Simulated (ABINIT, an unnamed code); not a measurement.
# CsBr (Pm-3m): from Born charge to LO-TO splitting

Aim: work out the LO frequency and the static dielectric constant of CsBr (Pm-3m) from one linear-response run, then check them.

Calculated with ABINIT 10.8.3; DFT LDA, scalar-relativistic, plane waves, PseudoDojo norm-conserving pseudopotentials.

The database entry behind the starting cell differs from later determinations by our own check (0.1 to 0.3 % short, probably kX units), so it need not match the best structure at ambient conditions.

**1. Set-up**

It takes space group Pm-3m (No. 221, cubic). The conventional cell has a = 4.138 Å, b = 4.138 Å, c = 4.138 Å, α = 90.00°, β = 90.00°, γ = 90.00°. Nearest to Cs lie 8 Br at 3.58 Å. Nearest to Br lie 8 Cs at 3.58 Å. Farther neighbours and most contacts between anions are not listed.

This is the cell after its relaxation at this level of theory, not the database cell from which that began.

**2. What the response run gave**

A linear-response run on the relaxed cell, with the response to an electric field; only its zone-centre results are used. Cutoff 18 Ha, k mesh 6×6×6 with shifts.

Numbers of over 12 decimals in the logs are rounded to 6 here.

What it wrote:

```text
[banners, grids, parts of the stress and lines that vanish by symmetry left out]
- input  file    -> dfpt_gamma.abi
- output file    -> dfpt_gamma.abo
- root for input  files -> dfpt_gammai
[...]
DATASET    1 : space group Pm -3 m (#221); Bravais cP (primitive cubic)
[...]
nfft =       27000          nkpt =         108
[...]
DATASET    2 : space group Pm -3 m (#221); Bravais cP (primitive cubic)
[...]
nfft =       27000          nkpt =         108
[...]
== DATASET  1 ==================================================================
[...]
cutoff_energies: {ecut:  18.0, pawecutdg:  -1.0, }
[...]
- 35.00000   7.00000  180309                  znucl, zion, pspdat
[...]
Perturbation : derivative vs k along direction   1
[...]
-ETOT  1  -11.426680983111     -1.143E+01 3.065E-02 0.000E+00
 ETOT  2  -11.433967929904     -7.287E-03 2.405E-04 0.000E+00
 ETOT  3  -11.434101889713     -1.340E-04 5.709E-06 0.000E+00
 ETOT  4  -11.434105740829     -3.851E-06 2.364E-07 0.000E+00
 ETOT  5  -11.434105866334     -1.255E-07 7.786E-09 0.000E+00
[...]
At SCF step   14   max residual=  9.97E-21 < tolwfr=  1.00E-20 =>converged.
[...]
Perturbation : derivative vs k along direction   2
[...]
-ETOT  1  -11.426657476082     -1.143E+01 1.916E-02 0.000E+00
[...]
At SCF step   14   max residual=  9.97E-21 < tolwfr=  1.00E-20 =>converged.
[...]
Perturbation : derivative vs k along direction   3
[...]
-ETOT  1  -11.426680990737     -1.143E+01 3.065E-02 0.000E+00
[...]
At SCF step   14   max residual=  9.97E-21 < tolwfr=  1.00E-20 =>converged.
[...]
1        1       1.2118638508   -0.0000000000
     1        2       0.0000000000    0.0000000000
     1        3       0.0000000000    0.0000000000
     2        1       0.0000000000    0.0000000000
     2        2       1.2118638508   -0.0000000000
     2        3       0.0000000000    0.0000000000
     3        1       0.0000000000    0.0000000000
     3        2       0.0000000000    0.0000000000
     3        3       1.2118638508   -0.0000000000
[...]
== DATASET  2 ==================================================================
[...]
cutoff_energies: {ecut:  18.0, pawecutdg:  -1.0, }
[...]
Perturbation : displacement of atom   1   along direction   1
[...]
-ETOT  1   1.099148     -5.809E+02 2.503E+00 2.408E+01
[...]
At SCF step   10       vres2   =  3.92E-12 < tolvrs=  1.00E-10 =>converged.
[...]
Perturbation : displacement of atom   2   along direction   1
[...]
-ETOT  1   1.032692     -5.291E+02 1.108E+00 2.908E+02
[...]
At SCF step   11       vres2   =  2.39E-12 < tolvrs=  1.00E-10 =>converged.
[...]
Perturbation : homogeneous electric field along direction   1
[...]
-ETOT  1  -51.097951588706     -5.110E+01 4.198E-01 6.761E+03
[...]
ETOT  9  -58.513455460918     -2.674E-10 1.736E-11 1.120E-08
 ETOT 10  -58.513455460938     -2.024E-11 4.488E-13 5.429E-11
 At SCF step   10       vres2   =  5.43E-11 < tolvrs=  1.00E-10 =>converged.
[...]
Dielectric tensor, in cartesian coordinates,
[...]
1    4   1    4         3.3818669333        -0.0000000000
   1    4   2    4        -0.0000000000        -0.0000000000
   1    4   3    4        -0.0000000000        -0.0000000000
   2    4   1    4        -0.0000000000        -0.0000000000
   2    4   2    4         3.3818669333        -0.0000000000
   2    4   3    4        -0.0000000000        -0.0000000000
   3    4   1    4        -0.0000000000        -0.0000000000
   3    4   2    4        -0.0000000000        -0.0000000000
   3    4   3    4         3.3818669333        -0.0000000000
  Effective charges, in cartesian coordinates,
[...]
1    1   1    4         1.3307179752         0.0000000000
   2    1   1    4         0.0000000000         0.0000000000
   3    1   1    4         0.0000000000         0.0000000000
   1    2   1    4        -1.3308969384         0.0000000000
   2    2   1    4         0.0000000000         0.0000000000
[...]
Effective charges, in cartesian coordinates,
[...]
2    4   1    2         0.0000000000         0.0000000000
   3    4   1    2         0.0000000000         0.0000000000
   1    4   2    2         0.0000000000         0.0000000000
   2    4   2    2        -1.3308971019         0.0000000000
   3    4   2    2         0.0000000000         0.0000000000
   1    4   3    2         0.0000000000         0.0000000000
   2    4   3    2         0.0000000000         0.0000000000
   3    4   3    2        -1.3308971019         0.0000000000
  Phonon wavevector (reduced coordinates) :  0.00000  0.00000  0.00000
 Phonon energies in Hartree :
[...]
Phonon frequencies in cm-1    :
-  1.360061E-01  1.360064E-01  1.360073E-01  8.118627E+01  8.118627E+01
-  8.118627E+01
  Phonon at Gamma, with non-analyticity in the
[...]
Phonon energies in Hartree :
[...]
Phonon frequencies in cm-1    :
-  1.360061E-01  1.360064E-01  1.360559E-01  8.118627E+01  8.118627E+01
-  1.178110E+02
  Phonon at Gamma, with non-analyticity in the
[...]
Phonon energies in Hartree :
[...]
Phonon frequencies in cm-1    :
-  1.360061E-01  1.360073E-01  1.360549E-01  8.118627E+01  8.118627E+01
-  1.178110E+02
  Phonon at Gamma, with non-analyticity in the
[...]
Phonon energies in Hartree :
[...]
Phonon frequencies in cm-1    :
-  1.360064E-01  1.360073E-01  1.360546E-01  8.118627E+01  8.118627E+01
-  1.178110E+02
[...]
fcart2     0.0000000000E+00  0.0000000000E+00  0.0000000000E+00
           strten2     0.0000000000E+00  0.0000000000E+00  0.0000000000E+00
================================================================================
```

```csv
quantity,value
cell volume Ω (Å³),70.855
mass of Cs (u),132.905
mass of Br (u),79.904
"Born charge of Cs, raw (e)",1.331
"Born charge of Br, raw (e)",-1.331
ε∞,3.382
ω(TO) after the sum rule (cm⁻¹),81.2
```

**3. The calculation**

The charges must sum to zero over the cell; taking off their mean, 0.000 e, leaves Z* = 1.331 e on Cs. In the polar mode Cs moves against Br, so the reduced mass is μ = 132.91 × 79.90 / 212.81 = 49.902 u.

A longitudinal wave builds up a field that adds to the restoring force: ω(LO)² = ω(TO)² + 4π Z*² / (μ Ω ε∞), in Hartree atomic units. With μ = 90966 electron masses and Ω = 478.15 bohr³ the second term is 1.5130e-07 Ha², or 7288 cm⁻² (1 Ha = 219474.6 cm⁻¹).

So ω(LO) = √(6592 + 7288) = 117.8 cm⁻¹, and by the Lyddane-Sachs-Teller relation ε₀ = ε∞ (ω(LO)/ω(TO))² = 7.12.

**4. Check against the program**

The analysis program adds the same non-analytic term to the full matrix.

What it wrote:

```text
[banners, grids, parts of the stress and lines that vanish by symmetry left out]
-outvars_anaddb: echo values of input variables ----------------------

 Flags :
[...]
Dielectric Tensor and Effective Charges
[...]
Effective charge tensors after
[...]
Phonon wavevector (reduced coordinates) :  0.00000  0.00000  0.00000
 Phonon energies in Hartree :
[...]
Phonon energies in meV     :
-  0.000000E+00  0.000000E+00  0.000000E+00  1.006579E+01  1.006579E+01
-  1.006579E+01
 Phonon frequencies in cm-1    :
-  0.000000E+00  0.000000E+00  0.000000E+00  8.118609E+01  8.118609E+01
-  8.118609E+01
 Phonon frequencies in Thz     :
-  0.000000E+00  0.000000E+00  0.000000E+00  2.433898E+00  2.433898E+00
-  2.433898E+00
 Phonon energies in Kelvin  :
-  0.000000E+00  0.000000E+00  0.000000E+00  1.168087E+02  1.168087E+02
-  1.168087E+02
[...]
-  1  0.00000000E+00  0.00000000E+00  1.60555245E-03
-     0.00000000E+00  0.00000000E+00  0.00000000E+00
-  2  0.00000000E+00  0.00000000E+00  1.60555262E-03
-     0.00000000E+00  0.00000000E+00  0.00000000E+00
[...]
-  1  0.00000000E+00  1.60555245E-03  0.00000000E+00
-     0.00000000E+00  0.00000000E+00  0.00000000E+00
-  2  0.00000000E+00  1.60555262E-03  0.00000000E+00
-     0.00000000E+00  0.00000000E+00  0.00000000E+00
[...]
-  1  1.60555245E-03  0.00000000E+00  0.00000000E+00
-     0.00000000E+00  0.00000000E+00  0.00000000E+00
-  2  1.60555262E-03  0.00000000E+00  0.00000000E+00
-     0.00000000E+00  0.00000000E+00  0.00000000E+00
[...]
-  1  0.00000000E+00  0.00000000E+00  1.24490853E-03
-     0.00000000E+00  0.00000000E+00  0.00000000E+00
-  2  0.00000000E+00  0.00000000E+00 -2.07067338E-03
-     0.00000000E+00  0.00000000E+00  0.00000000E+00
[...]
-  1  0.00000000E+00  1.24490853E-03  0.00000000E+00
-     0.00000000E+00  0.00000000E+00  0.00000000E+00
-  2  0.00000000E+00 -2.07067338E-03  0.00000000E+00
-     0.00000000E+00  0.00000000E+00  0.00000000E+00
[...]
-  1  1.24490853E-03  0.00000000E+00  0.00000000E+00
-     0.00000000E+00  0.00000000E+00  0.00000000E+00
-  2 -2.07067338E-03  0.00000000E+00  0.00000000E+00
-     0.00000000E+00  0.00000000E+00  0.00000000E+00
[...]
-     1          0.000000     0.000000    -0.000000     0.000000
-     2          0.000000    -0.000000     0.000000     0.000000
-     3         -0.000000     0.000000     0.000000     0.000000
-     4          0.000000     0.000000     1.826258     1.826258
-     5          0.000000     1.826258     0.000000     1.826258
-     6          1.826258     0.000000     0.000000     1.826258
[...]
-   1     Real    0.0000E+00  0.0000E+00  0.0000E+00  0.0000E+00  0.0000E+00  0.0000E+00  0.0000E+00
[...]
-  1.460656E+01
 Phonon frequencies in cm-1    :
-  0.000000E+00  0.000000E+00  0.000000E+00  8.118609E+01  8.118609E+01
-  1.178098E+02
 Phonon frequencies in Thz     :
-  0.000000E+00  0.000000E+00  0.000000E+00  2.433898E+00  2.433898E+00
-  3.531850E+00
 Phonon energies in Kelvin  :
-  0.000000E+00  0.000000E+00  0.000000E+00  1.168087E+02  1.168087E+02
-  1.695021E+02
[...]
-  1  0.00000000E+00  0.00000000E+00  1.60555245E-03
-     0.00000000E+00  0.00000000E+00  0.00000000E+00
-  2  0.00000000E+00  0.00000000E+00  1.60555262E-03
-     0.00000000E+00  0.00000000E+00  0.00000000E+00
[...]
Phonon at Gamma, with non-analyticity in the
[...]
Phonon energies in Hartree :
[...]
Phonon energies in meV     :
-  0.000000E+00  0.000000E+00  0.000000E+00  1.006579E+01  1.006579E+01
-  1.460656E+01
 Phonon frequencies in cm-1    :
-  0.000000E+00  0.000000E+00  0.000000E+00  8.118609E+01  8.118609E+01
-  1.178098E+02
 Phonon frequencies in Thz     :
-  0.000000E+00  0.000000E+00  0.000000E+00  2.433898E+00  2.433898E+00
-  3.531850E+00
 Phonon energies in Kelvin  :
-  0.000000E+00  0.000000E+00  0.000000E+00  1.168087E+02  1.168087E+02
-  1.695021E+02
[...]
Phonon at Gamma, with non-analyticity in the
[...]
Phonon energies in Hartree :
[...]
Phonon energies in meV     :
-  0.000000E+00  0.000000E+00  0.000000E+00  1.006579E+01  1.006579E+01
-  1.460656E+01
 Phonon frequencies in cm-1    :
-  0.000000E+00  0.000000E+00  0.000000E+00  8.118609E+01  8.118609E+01
-  1.178098E+02
 Phonon frequencies in Thz     :
-  0.000000E+00  0.000000E+00  0.000000E+00  2.433898E+00  2.433898E+00
-  3.531850E+00
 Phonon energies in Kelvin  :
-  0.000000E+00  0.000000E+00  0.000000E+00  1.168087E+02  1.168087E+02
-  1.695021E+02
[...]
-  1  0.00000000E+00 -1.60555246E-03  0.00000000E+00
-     0.00000000E+00  0.00000000E+00  0.00000000E+00
-  2  0.00000000E+00 -1.60555260E-03  0.00000000E+00
-     0.00000000E+00  0.00000000E+00  0.00000000E+00
[...]
-  1  1.60555246E-03  0.00000000E+00  0.00000000E+00
-     0.00000000E+00  0.00000000E+00  0.00000000E+00
-  2  1.60555260E-03  0.00000000E+00  0.00000000E+00
-     0.00000000E+00  0.00000000E+00  0.00000000E+00
[...]
-  1  1.29545319E-04  8.08332217E-04 -9.37877536E-04
-     0.00000000E+00  0.00000000E+00  0.00000000E+00
-  2 -2.15474500E-04 -1.34451003E-03  1.55998453E-03
-     0.00000000E+00  0.00000000E+00  0.00000000E+00
[...]
-  1  1.00817467E-03 -6.16276872E-04 -3.91897799E-04
-     0.00000000E+00  0.00000000E+00  0.00000000E+00
-  2 -1.67691072E-03  1.02506175E-03  6.51848969E-04
-     0.00000000E+00  0.00000000E+00  0.00000000E+00
[...]
Direction                     Dielectric constant
[...]
0.00000   0.00000   1.00000      7.12125166
   1.00000   1.00000   1.00000      7.12125166
-
```

```csv
quantity,by hand,program
ω(LO) (cm⁻¹),117.8,117.8
ε₀,7.12,7.12
```

**5. Results**

```yaml
to_mode: 81.19 cm⁻¹
lo_mode: 117.8 cm⁻¹
static_dielectric_constant: 7.121
```

What this shows: The LO mode of CsBr (Pm-3m) lies at 118 cm⁻¹, 37 cm⁻¹ above the TO mode; the formula meets the program within 0.1 cm⁻¹, as it must for a cubic crystal with one polar mode. ω(LO)² − ω(TO)² goes with Z*²/ε∞: an error of 5 % in ε∞ would move the LO mode by 1.5 cm⁻¹, and semilocal functionals tend to overestimate ε∞. These are harmonic values at zero temperature, at the volume of this functional, for the structure held cubic; stability elsewhere in the zone is no part of this calculation.

Wall times in the study that this comes from, which may hold more runs than are used here (ABINIT, LDA, CsBr, 2 atoms, k-mesh 6×6×6, cutoff 18 Ha), on shared hosts:

| run | hardware | wall time |
| --- | --- | --- |
| single point | 2 MPI ranks of Intel Xeon at 2.70GHz | 5.6 s |
| zone-centre linear response | 2 MPI ranks of Intel Xeon at 2.70GHz | 2.1 min |
| zone-centre analysis | 1 thread of Intel Xeon at 2.70GHz | 0.74 s |

Each time is that of one step. Some steps read the files of earlier runs, which need not all be listed here.

[Host names and launcher messages were left out of these logs when they were recorded.]

[Logs are printed without paths, hosts, clocks, repeated set-up lines and the standing remarks that a program may print on its own settings, such as how far it seeks lower states.]

[Hosts, paths, dates, database ids (printed as entryN), source tags and the programs' standing remarks are cut or masked in the printed files.]
